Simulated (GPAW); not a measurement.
# As on a B site (antisite) in BAs: the As K absorption edge, part 2 of 2

Aim: near-edge spectra at the defect, next to it and farther off in As on a B site (antisite) in BAs.

GPAW 26.7.0; X-ray absorption from dipole matrix elements to empty bands, plane-wave PAW PBE.

So far. Step 3 (The field without a hole): The mesh shows no gap, so the system is treated as a metal and the core electron is put at the Fermi level (neutral cell).

## Step 5: Spectrum with XCH, As atom 9

The holes are 6.8 Å apart. In GPAW the data set carries the hole's charge, so charge=0 means a charged cell and charge=-1 a neutral one. The excited electron is kept in the cell, where it fills the lowest empty states and screens the hole. After the field has converged, empty bands are computed with the density fixed and the dipole matrix elements are summed.

The absorber has 4 As at 2.33 Å (tetrahedral; the defect atom itself).

Contents of xas.py:

```python
import numpy as np
from ase import Atoms
from ase.parallel import parprint, paropen
from gpaw import GPAW, PW, FermiDirac, Mixer, MixerDif, setup_paths
from gpaw.test import gen
setup_paths.insert(0, '.')
gen('As', name='fch1s', xcname='PBE', corehole=(1, 0, 1), write_xml=True)
from gpaw.mpi import world
world.barrier()

atoms = Atoms('As9B7',
    cell=[[0, 4.777, 4.777],
     [4.777, 0, 4.777],
     [4.777, 4.777, 0]],
    scaled_positions=[[0.3755469, 0.3756048, 0.3754614],
     [0.3744991, 0.3764082, 0.8733923],
     [0.3754561, 0.8735122, 0.3755749],
     [0.8733953, 0.3763864, 0.3745304],
     [0.4240111, 0.8587085, 0.8587003],
     [0.8596305, 0.4210604, 0.8594598],
     [0.858669, 0.85876, 0.4242084],
     [0.8595221, 0.8624518, 0.8598559],
     [0.0020838, 0.9992629, 0.0022289],
     [0.0034554, 0.0042389, 0.4964936],
     [0.0023263, 0.4989782, 0.0023549],
     [0.4961145, 0.0042676, 0.0035661],
     [0.0035384, 0.4962988, 0.4965354],
     [0.4963951, 0.0037002, 0.4963932],
     [0.496722, 0.4961807, 0.0034673],
     [0.5000171, 0.500033, 0.5000217]],
    pbc=True)
atoms.calc = calc = GPAW(legacy_gpaw=True, mode=PW(400, force_complex_dtype=True), xc='PBE', setups={8: 'fch1s'},
    kpts={'size': (3, 3, 3), 'gamma': True}, occupations=FermiDirac(0.1),
    charge=-1, mixer=Mixer(0.1, 5, 50), maxiter=150,
    convergence={'density': 0.0001, 'eigenstates': 1e-6}, txt='scf.txt')
energy = atoms.get_potential_energy() + calc.get_reference_energy()
ef = calc.get_fermi_level()
out = dict(energy=energy, fermi=ef, forces=atoms.get_forces().tolist())
parprint(f'all-electron energy {energy:.4f} eV, Fermi level {ef:.4f} eV')
ev = np.array([[calc.get_eigenvalues(k, s) for k in range(len(calc.get_ibz_k_points()))] for s in range(calc.get_number_of_spins())])
out['homo'], out['lumo'], out['counts'] = ev[ev < ef].max(), ev[ev > ef].min(), sorted(set((ev < ef).sum((0, 2)).tolist()))
out['filled'] = (ev[:, 0] < ef).sum(1).tolist()

from ase.units import Ha
from gpaw.xas import dipole_matrix_elements
nb = int(calc.get_number_of_electrons() / 2) + 104
top, nb = nb, nb + 8 + nb // 12
nscf = calc.fixed_density(kpts={'size': (4, 4, 4), 'gamma': True}, nbands=nb,
    convergence={'bands': top, 'eigenstates': 5e-3}, maxiter=60, txt='nscf.txt')
cell = atoms.cell.array
ops = [cell.T @ U.T @ np.linalg.inv(cell.T) for U in nscf.wfs.kd.symmetry.op_scc]
E = np.arange(-6, 28, 0.1)
fwhm = np.interp(E, [4, 25], [2.14, 3.5])
Y, X, zero, highest = 0, 0, 1e9, 1e9
for spin in range(nscf.get_number_of_spins()):
    wfs = nscf.wfs
    mine = wfs.bd.get_slice()  # this rank's bands
    A = dipole_matrix_elements(wfs.setups[8])
    eps = np.zeros((wfs.kd.nibzkpts, nb))
    d = np.zeros((3, A.shape[1], wfs.kd.nibzkpts, nb), complex)
    for kpt in wfs.kpt_u:
        if kpt.s == spin and 8 in kpt.P_ani:
            eps[kpt.k, mine] = kpt.eps_n * Ha
            d[:, :, kpt.k, mine] = (kpt.weight * wfs.nspins / 2) ** 0.5 * np.inner(A, kpt.P_ani[8])
    world.sum(eps)
    world.sum(d)
    T = np.einsum('amkn,bmkn->abkn', d, d.conj()).real
    T = sum(np.einsum('ai,ijkn,bj->abkn', R, T, R) for R in ops) / len(ops)
    empty = eps > ef
    zero, highest = min(zero, eps[empty].min()), min(highest, eps[:, top - 1].min())
    lines = [(eps, T, empty)] if spin == 0 else lines + [(eps, T, empty)]
for eps, T, empty in lines:
    f = np.einsum('aakn->akn', T).reshape(3, -1)
    x = eps.ravel() - zero
    w = np.interp(x, E, fwhm) / 2.35482
    g = np.exp(-0.5 * ((E[:, None] - x) / w) ** 2) / (w * (2 * np.pi) ** 0.5)
    Y = Y + (f * empty.ravel()) @ g.T
    X = X + (f * ~empty.ravel()) @ g.T
out.update(E=E.round(2).tolist(), xas=Y.tolist(), xes=X.tolist(), zero=zero, valid=highest - zero, nk=len(eps), nb=nb)
for i in range(0, len(E), 10):
    parprint(f'{E[i]:7.2f}', *(f'{v:10.3e}' for v in Y[:, i]))
import json
with paropen('out.json', 'w') as f:
    json.dump(out, f)
```

Run with:

```sh
OMP_NUM_THREADS=1 mpirun -n 4 gpaw python xas.py
```

Numbers of over 12 decimals in the logs are rounded to 6 here.

Output:

```text
Input parameters:
  charge: -1
  convergence: {density: 0.0001,
                eigenstates: 1e-06}
  kpts: {gamma: True,
         size: (3, 3, 3)}
  maxiter: 150
  mixer: {backend: pulay,
          beta: 0.1,
          method: separate,
          nmaxold: 5,
          weight: 50}
  mode: {ecut: 400.0,
         force_complex_dtype: True,
         name: pw}
  occupations: {fixmagmom: False,
                name: fermi-dirac,
                width: 0.1}
  setups: {8: fch1s}
  xc: PBE

Initialize ...

[... PAW data sets ...]

Reference energy: -546301.585090  # eV

Spin-paired calculation

[... convergence settings ...]
Symmetries present (total): 1
  [... symmetry matrices ...]

27 k-points: 3 x 3 x 3 Monkhorst-Pack grid
14 k-points in the irreducible part of the Brillouin zone
       k-points in crystal coordinates                weights
   0:     0.00000000    0.00000000    0.00000000          1/27
   1:     0.00000000    0.00000000    0.33333333          2/27
   2:     0.00000000    0.33333333   -0.33333333          2/27
   3:     0.00000000    0.33333333    0.00000000          2/27
   4:     0.00000000    0.33333333    0.33333333          2/27
   5:     0.33333333   -0.33333333   -0.33333333          2/27
   6:     0.33333333   -0.33333333    0.00000000          2/27
   7:     0.33333333   -0.33333333    0.33333333          2/27
   8:     0.33333333    0.00000000   -0.33333333          2/27
   9:     0.33333333    0.00000000    0.00000000          2/27
          ...
  13:     0.33333333    0.33333333    0.33333333          2/27

Wave functions: Plane wave expansion
  Cutoff energy: 400.000 eV
  Number of coefficients (min, max): 3839, 3980
  Pulay-stress correction: 0.000000 eV/Ang^3 (de/decut=0.000000)
  Using FFTW library
  Wavefunction extrapolation:
    Improved wavefunction reuse through dual PAW basis

Occupation numbers: Fermi-Dirac:
  width: 0.1000  # eV

Eigensolver
   Davidson(niter=2)

Densities:
  Coarse grid: 32*32*32 grid
  Fine grid: 64*64*64 grid
  Total Charge: 0.000000

Density mixing:
  Method: separate
  Backend: pulay
  Linear mixing parameter: 0.1
  old densities: 5
  Width of damping distribution: 1.1
  Damping of long wavelength oscillations: 50

[... Hamiltonian set-up ...]
Number of atoms: 16
Number of atomic orbitals: 64
Number of bands in calculation: 45
Number of valence electrons: 67
Bands to converge: occupied

... initialized

Initializing position-dependent things.

Density initialized from atomic densities
Creating initial wave functions:
  45 bands from LCAO basis set

                                As
                          As
                           As
                               As
                   As
                        As
                     B
              B          As
                  As
                B  As
        B           B
             B

              B

Atomic positions and initial magnetic moments

Positions:
   0 As     3.587843    3.587567    3.588252    ( 0.0000,  0.0000,  0.0000)
   1 As     5.970297    5.961177    3.587084    ( 0.0000,  0.0000,  0.0000)
   2 As     5.966889    3.587675    5.966322    ( 0.0000,  0.0000,  0.0000)
   3 As     3.587130    5.961341    5.970207    ( 0.0000,  0.0000,  0.0000)
   4 As     8.204062    6.127512    6.127552    ( 0.0000,  0.0000,  0.0000)
   5 As     6.117045    8.212094    6.117860    ( 0.0000,  0.0000,  0.0000)
   6 As     6.128740    6.128305    8.204158    ( 0.0000,  0.0000,  0.0000)
[...]
13 B      2.388946    4.742550    2.388955    ( 0.0000,  0.0000,  0.0000)
  14 B      2.386818    2.389404    4.743096    ( 0.0000,  0.0000,  0.0000)
  15 B      4.777261    4.777185    4.777239    ( 0.0000,  0.0000,  0.0000)

Unit cell:
           periodic     x           y           z      points  spacing
  1. axis:    yes    0.000000    4.777000    4.777000    32     0.1724
  2. axis:    yes    4.777000    0.000000    4.777000    32     0.1724
  3. axis:    yes    4.777000    4.777000    0.000000    32     0.1724

  Lengths:   6.755698   6.755698   6.755698
  Angles:   60.000000  60.000000  60.000000

Effective grid spacing dv^(1/3) = 0.1881

iter:   1   -98.301918
iter:   2   -96.314131   -1.51  -0.75
iter:   3   -93.507304   -0.98  -0.83
iter:   4   -93.371622   -2.16  -1.26
iter:   5   -93.369568   -2.58  -1.40
iter:   6   -93.375040c  -2.76  -1.58
iter:   7   -93.355417c  -2.82  -1.96
iter:   8   -93.350233c  -3.64  -2.26
iter:   9   -93.348773c  -4.32  -2.41
iter:  10   -93.348218c  -4.91  -2.82
iter:  11   -93.348084c  -4.98  -3.15
iter:  12   -93.348046c  -6.32c -3.34
iter:  13   -93.348055c  -6.22c -3.53
iter:  14   -93.348048c  -6.85c -3.58
iter:  15   -93.348051c  -7.07c -3.76
iter:  16   -93.348055c  -7.88c -3.95
iter:  17   -93.348054c  -7.98c -4.14c

Converged after 17 iterations.

Dipole moment: (23.787716, 23.606521, 23.819024) |e|*Ang

Energy contributions relative to reference atoms: (reference = -546301.585090)

Kinetic:       +244.509187
Potential:     -212.515206
External:        +0.000000
XC:            -125.030690
Entropy (-ST):   -0.139234
Local:           -0.241729
SIC:             +0.000000
--------------------------
Free energy:    -93.417671
Extrapolated:   -93.348054

Showing only first 2 kpts
 Kpt  Band  Eigenvalues  Occupancy
  0    31      8.04791    2.00000
  0    32      8.05894    2.00000
  0    33      9.51983    1.99528
  0    34      9.53518    1.99450

  1    31      7.50734    2.00000
  1    32      8.19438    2.00000
  1    33     10.13762    0.93504
[...]
Fermi level: 10.12461

No gap
No difference between direct/indirect transitions

Forces in eV/Ang:
  0 As    0.06403    0.05934    0.06276
  1 As   -0.06727   -0.04834    0.06565
  2 As   -0.05655    0.05035   -0.05632
  3 As    0.06742   -0.04869   -0.06735
  4 As   -0.82992    0.83451    0.83839
  5 As    0.83030   -0.83586    0.82792
  6 As    0.83514    0.83273   -0.83188
[...]
13 B    -0.00220   -0.08571   -0.00235
 14 B     0.00419   -0.01419   -0.08381
 15 B     0.00570   -0.00816    0.00586
Scalar-relativistic atomic PBE calculation for As (Arsenic, Z=33)
Core hole in 1s state (1s occupation: 1.0)
600 radial gridpoints.
|------------------------------------------------|
|------------------------------------------------|
[... the atom generator's iteration count ...]

Energy contributions:
-------------------------
Kinetic:    +1851.248669
XC:           -73.531634
Potential:  -3600.166259
-------------------------
Total:      -1822.449223

state      eigenvalue         ekin         rmax
-----------------------------------------------
1s^1.0 :  -445.263957   560.000236        0.030
2s^2.0 :   -58.288052   111.893877        0.167
2p^6.0 :   -52.217924   110.227557        0.132
3s^2.0 :    -8.061247    26.339154        0.508
3p^6.0 :    -5.996830    24.149555        0.501
3d^10.0:    -2.360744    19.310469        0.452
4s^2.0 :    -0.971867     3.776914        1.511
4p^3.0 :    -0.567835     2.620394        1.753
-----------------------------------------------
(units: Bohr and Hartree)

Generating PAW setup
Kinetic energy of the core from tauc = 1855.494658136941
Cutoffs:
rc(s)=2.000
rc(p)=2.000
rc(d)=2.000
rc(vbar)=1.800
rc(comp)=2.000
rc(nct)=2.000

Kinetic energy of the core states: 1835.833659
Charge: 1.0
Core electrons: 27.0
Valence electrons: 5.0
Pseudo-core charge: 0.751850
Shape function alpha=2.500
Pseudo-electron charge 6.366203
state    eigenvalue         norm
--------------------------------
4s(2) :    -0.971867     1.258173
*s    :     0.028133
4p(3) :    -0.567835     1.032669
*p    :     0.432165
*d    :     0.000000
--------------------------------

Diagonalizing with gridspacing h=0.050

state   all-electron     PAW
-------------------------------
4s:      -0.971867    -0.972276
4p:      -0.567835    -0.568225
*d:                   -0.128592
*f:                   -0.019690
-------------------------------
all-electron energy -546394.9331 eV, Fermi level 10.1246 eV
[...]
25.00  9.931e-08  9.950e-08  9.931e-08
  26.00  9.538e-08  9.585e-08  9.570e-08
  27.00  8.456e-08  8.550e-08  8.574e-08
```

Run time: 1.7 min. Hardware: 4 MPI ranks of Arm Neoverse V1, shared host; peak memory 0.43 GiB.

The As K spectrum, As atom 9, excited-electron core hole (neutral cell) (energy from the lowest empty level; intensity scaled to a mean of 1 over the first 20 eV):

```csv
E (eV),intensity
-2.0,0.01
-1.5,0.04
-1.0,0.12
-0.5,0.29
0.0,0.56
0.5,0.90
1.0,1.25
1.5,1.54
2.0,1.71
2.5,1.69
3.0,1.50
3.5,1.23
4.0,1.00
4.5,0.91
5.0,0.94
5.5,1.03
6.0,1.12
6.5,1.16
7.0,1.17
7.5,1.18
8.0,1.21
8.5,1.25
9.0,1.30
9.5,1.34
10.0,1.34
10.5,1.28
11.0,1.15
11.5,0.99
12.0,0.84
12.5,0.73
13.0,0.67
13.5,0.65
14.0,0.66
14.5,0.68
15.0,0.70
15.5,0.73
16.0,0.74
16.5,0.73
17.0,0.71
17.5,0.68
18.0,0.66
18.5,0.64
19.0,0.63
19.5,0.62
20.0,0.62
20.5,0.63
21.0,0.64
21.5,0.65
22.0,0.67
22.5,0.70
23.0,0.74
```

Main maxima below 22 eV (height): 2.2 eV (1.73), 9.8 eV (1.35) and 16.0 eV (0.74). A K edge sees empty p states on the absorber.

The energy difference (zero at 11903 eV) isn't read as a photon energy: for so heavy an absorber the terms left out (the hole's spin, the functional's error) amount to tens of eV or more.

## Step 6: Spectrum with XCH, As atom 6

The holes are 6.8 Å apart. The excited electron is kept in the cell, where it fills the lowest empty states and screens the hole. After the field has converged, empty bands are computed with the density fixed and the dipole matrix elements are summed.

The absorber has 3 B at 2.02 Å and 1 As at 2.33 Å (distorted tetrahedral; 2.3 Å from the defect atom).

xas.py: that of step 5 with these lines changed.

```diff
@@ -31,3 +31,3 @@
     pbc=True)
-atoms.calc = calc = GPAW(legacy_gpaw=True, mode=PW(400, force_complex_dtype=True), xc='PBE', setups={8: 'fch1s'},
+atoms.calc = calc = GPAW(legacy_gpaw=True, mode=PW(400, force_complex_dtype=True), xc='PBE', setups={5: 'fch1s'},
     kpts={'size': (3, 3, 3), 'gamma': True}, occupations=FermiDirac(0.1),
@@ -57,3 +57,3 @@
     mine = wfs.bd.get_slice()  # this rank's bands
-    A = dipole_matrix_elements(wfs.setups[8])
+    A = dipole_matrix_elements(wfs.setups[5])
     eps = np.zeros((wfs.kd.nibzkpts, nb))
@@ -61,5 +61,5 @@
     for kpt in wfs.kpt_u:
-        if kpt.s == spin and 8 in kpt.P_ani:
+        if kpt.s == spin and 5 in kpt.P_ani:
             eps[kpt.k, mine] = kpt.eps_n * Ha
-            d[:, :, kpt.k, mine] = (kpt.weight * wfs.nspins / 2) ** 0.5 * np.inner(A, kpt.P_ani[8])
+            d[:, :, kpt.k, mine] = (kpt.weight * wfs.nspins / 2) ** 0.5 * np.inner(A, kpt.P_ani[5])
     world.sum(eps)
```

Output:

```text
Input parameters:
  charge: -1
  convergence: {density: 0.0001,
                eigenstates: 1e-06}
  kpts: {gamma: True,
         size: (3, 3, 3)}
  maxiter: 150
  mixer: {backend: pulay,
          beta: 0.1,
          method: separate,
          nmaxold: 5,
          weight: 50}
  mode: {ecut: 400.0,
         force_complex_dtype: True,
         name: pw}
  occupations: {fixmagmom: False,
[...]
*p    :     0.432165
*d    :     0.000000
--------------------------------

Diagonalizing with gridspacing h=0.050

state   all-electron     PAW
-------------------------------
4s:      -0.971867    -0.972276
4p:      -0.567835    -0.568225
*d:                   -0.128592
*f:                   -0.019690
-------------------------------
all-electron energy -546394.2639 eV, Fermi level 10.0621 eV
[...]
26.00  8.483e-08  8.470e-08  8.458e-08
  27.00  7.650e-08  7.613e-08  7.595e-08
[key lines of the parts left out:]
Converged after 18 iterations.
Dipole moment: (23.906211, 24.031203, 23.935409) |e|*Ang
Free energy:    -92.750884
Fermi level: 10.06205
```

Wall time 1.8 min (4 MPI ranks); peak memory 0.43 GiB; 7.1 min of CPU time.

The As K spectrum, As atom 6, excited-electron core hole (neutral cell) (energy from the lowest empty level; intensity scaled to a mean of 1 over the first 20 eV):

```csv
E (eV),intensity
-2.0,0.01
-1.5,0.05
-1.0,0.13
-0.5,0.31
0.0,0.57
0.5,0.87
1.0,1.15
1.5,1.36
2.0,1.50
2.5,1.55
3.0,1.51
3.5,1.40
4.0,1.27
4.5,1.17
5.0,1.10
5.5,1.07
6.0,1.06
6.5,1.05
7.0,1.05
7.5,1.02
8.0,0.96
8.5,0.87
9.0,0.79
9.5,0.75
10.0,0.74
10.5,0.77
11.0,0.83
11.5,0.91
12.0,1.00
12.5,1.10
13.0,1.18
13.5,1.24
14.0,1.24
14.5,1.18
15.0,1.09
15.5,0.98
16.0,0.87
16.5,0.79
17.0,0.72
17.5,0.66
18.0,0.63
18.5,0.61
19.0,0.60
19.5,0.60
20.0,0.61
20.5,0.63
21.0,0.66
21.5,0.69
22.0,0.72
22.5,0.74
23.0,0.75
```

Main maxima below 22 eV (height): 2.6 eV (1.55) and 13.8 eV (1.25). 

## Step 7: Spectrum with XCH, As atom 1

The holes are 6.8 Å apart. The excited electron is kept in the cell, where it fills the lowest empty states and screens the hole. After the field has converged, empty bands are computed with the density fixed and the dipole matrix elements are summed.

The absorber has 3 B at 2.05 Å and 1 B at 2.06 Å (tetrahedral; 3.9 Å from the defect atom).

xas.py: that of step 6 with these lines changed.

```diff
@@ -31,3 +31,3 @@
     pbc=True)
-atoms.calc = calc = GPAW(legacy_gpaw=True, mode=PW(400, force_complex_dtype=True), xc='PBE', setups={5: 'fch1s'},
+atoms.calc = calc = GPAW(legacy_gpaw=True, mode=PW(400, force_complex_dtype=True), xc='PBE', setups={0: 'fch1s'},
     kpts={'size': (3, 3, 3), 'gamma': True}, occupations=FermiDirac(0.1),
@@ -57,3 +57,3 @@
     mine = wfs.bd.get_slice()  # this rank's bands
-    A = dipole_matrix_elements(wfs.setups[5])
+    A = dipole_matrix_elements(wfs.setups[0])
     eps = np.zeros((wfs.kd.nibzkpts, nb))
@@ -61,5 +61,5 @@
     for kpt in wfs.kpt_u:
-        if kpt.s == spin and 5 in kpt.P_ani:
+        if kpt.s == spin and 0 in kpt.P_ani:
             eps[kpt.k, mine] = kpt.eps_n * Ha
-            d[:, :, kpt.k, mine] = (kpt.weight * wfs.nspins / 2) ** 0.5 * np.inner(A, kpt.P_ani[5])
+            d[:, :, kpt.k, mine] = (kpt.weight * wfs.nspins / 2) ** 0.5 * np.inner(A, kpt.P_ani[0])
     world.sum(eps)
```

Output:

```text
Input parameters:
  charge: -1
  convergence: {density: 0.0001,
                eigenstates: 1e-06}
  kpts: {gamma: True,
         size: (3, 3, 3)}
  maxiter: 150
  mixer: {backend: pulay,
          beta: 0.1,
          method: separate,
          nmaxold: 5,
          weight: 50}
  mode: {ecut: 400.0,
         force_complex_dtype: True,
         name: pw}
  occupations: {fixmagmom: False,
[...]
*p    :     0.432165
*d    :     0.000000
--------------------------------

Diagonalizing with gridspacing h=0.050

state   all-electron     PAW
-------------------------------
4s:      -0.971867    -0.972276
4p:      -0.567835    -0.568225
*d:                   -0.128592
*f:                   -0.019690
-------------------------------
all-electron energy -546394.0703 eV, Fermi level 10.1447 eV
[...]
26.00  7.714e-08  7.725e-08  7.723e-08
  27.00  7.287e-08  7.291e-08  7.312e-08
[key lines of the parts left out:]
Converged after 17 iterations.
Dipole moment: (23.553239, 23.427283, 23.581795) |e|*Ang
Free energy:    -92.568251
Fermi level: 10.14473
```

The job ended after 1.8 min (4 MPI ranks; peak memory 0.43 GiB; 7 min of CPU time).

The As K spectrum, As atom 1, excited-electron core hole (neutral cell) (energy from the lowest empty level; intensity scaled to a mean of 1 over the first 20 eV):

```csv
E (eV),intensity
-2.0,0.01
-1.0,0.10
0.0,0.45
1.0,0.98
2.0,1.41
3.0,1.59
4.0,1.47
5.0,1.24
6.0,1.05
7.0,1.01
8.0,0.90
9.0,0.76
10.0,0.77
11.0,0.89
12.0,1.14
13.0,1.46
14.0,1.52
15.0,1.14
16.0,0.69
17.0,0.48
18.0,0.44
19.0,0.45
20.0,0.50
21.0,0.57
22.0,0.63
23.0,0.64
```

Main maxima below 22 eV (height): 3.0 eV (1.59) and 13.6 eV (1.55). 

## Step 8: The sites side by side

```csv
atom,surroundings,onset shift (eV),energy of the highest intensity below 22 eV
9,4 As at 2.33 Å (tetrahedral; the defect atom itself),+0.00,2.2
6,3 B at 2.02 Å and 1 As at 2.33 Å (distorted tetrahedral; 2.3 Å from the defect atom),+0.67,2.6
1,3 B at 2.05 Å and 1 B at 2.06 Å (tetrahedral; 3.9 Å from the defect atom),+0.86,3.0
```

On one energy scale, from the first site's zero:

```csv
E (eV),atom 9,atom 6,atom 1
-2.0,0.01,0.00,0.00
-1.0,0.12,0.03,0.01
0.0,0.56,0.24,0.13
1.0,1.25,0.77,0.52
2.0,1.71,1.30,1.05
3.0,1.50,1.54,1.46
4.0,1.00,1.44,1.58
5.0,0.94,1.20,1.44
6.0,1.12,1.08,1.20
7.0,1.17,1.05,1.04
8.0,1.21,1.03,1.00
9.0,1.30,0.90,0.87
10.0,1.34,0.76,0.76
11.0,1.15,0.76,0.78
12.0,0.84,0.88,0.92
13.0,0.67,1.06,1.18
14.0,0.66,1.22,1.49
15.0,0.70,1.21,1.48
16.0,0.74,1.02,1.07
17.0,0.71,0.81,0.65
18.0,0.66,0.68,0.47
19.0,0.63,0.61,0.44
20.0,0.62,0.60,0.45
21.0,0.64,0.62,0.51
22.0,0.67,0.68,0.58
23.0,0.74,0.73,0.64
```

## Step 9: Results

| Quantity | Value |
| --- | --- |
| absorber and edge | As K, atom 9 of the ground-state input (counted from 1) |
| surroundings | 4 As at 2.33 Å (tetrahedral; the defect atom itself) |
| highest intensity below 22 eV | 2.2 eV above the zero, height 1.73 |

What this shows: The As K edge of atom 9, with 4 As at 2.33 Å (tetrahedral; the defect atom itself), has its highest intensity of the first 22 eV at 2.2 eV above the zero, 1.7 times the mean level of the first 20 eV (Gaussian full width 2.14 eV up to 4 eV, rising linearly to 3.5 eV at 25 eV). The As K spectra of the 3 sites differ in shape by up to 34 % r.m.s. after the best shift, and their zeros spread over 0.86 eV. The script folds with a Gaussian, whereas the core hole's own line is a Lorentzian, so the onset is too steep and the first peak too high. The cell shows no gap over 0.35 eV; the host's own band filling, the defect's levels or the functional may be the cause. In so small a cell the defects form an ordered array, and no site is far from one. Lifetime broadening is put in by hand, and intensities beyond about 20 eV depend on it and on the partial waves; weight that the partial waves miss at high energy is lost.

[Banner, clock and machine lines of the logs are left out without a mark of their own.]

[Logs are printed without paths, hosts, clocks, repeated set-up lines and the standing remarks that a program may print on its own settings, such as how far it seeks lower states.]

[Hosts, paths, dates, database ids (printed as entryN), source tags and the programs' standing remarks are cut or masked in the printed files.]

[Lists of maxima count a maximum above −3 eV only where it reaches 4 % of the highest in the window and stands out from its surroundings by 2 % of it (1.5 % where it reaches 55 %); shoulders and weaker maxima are passed over, and of the rest the first, up to two pre-edge ones and the few strongest are named.]
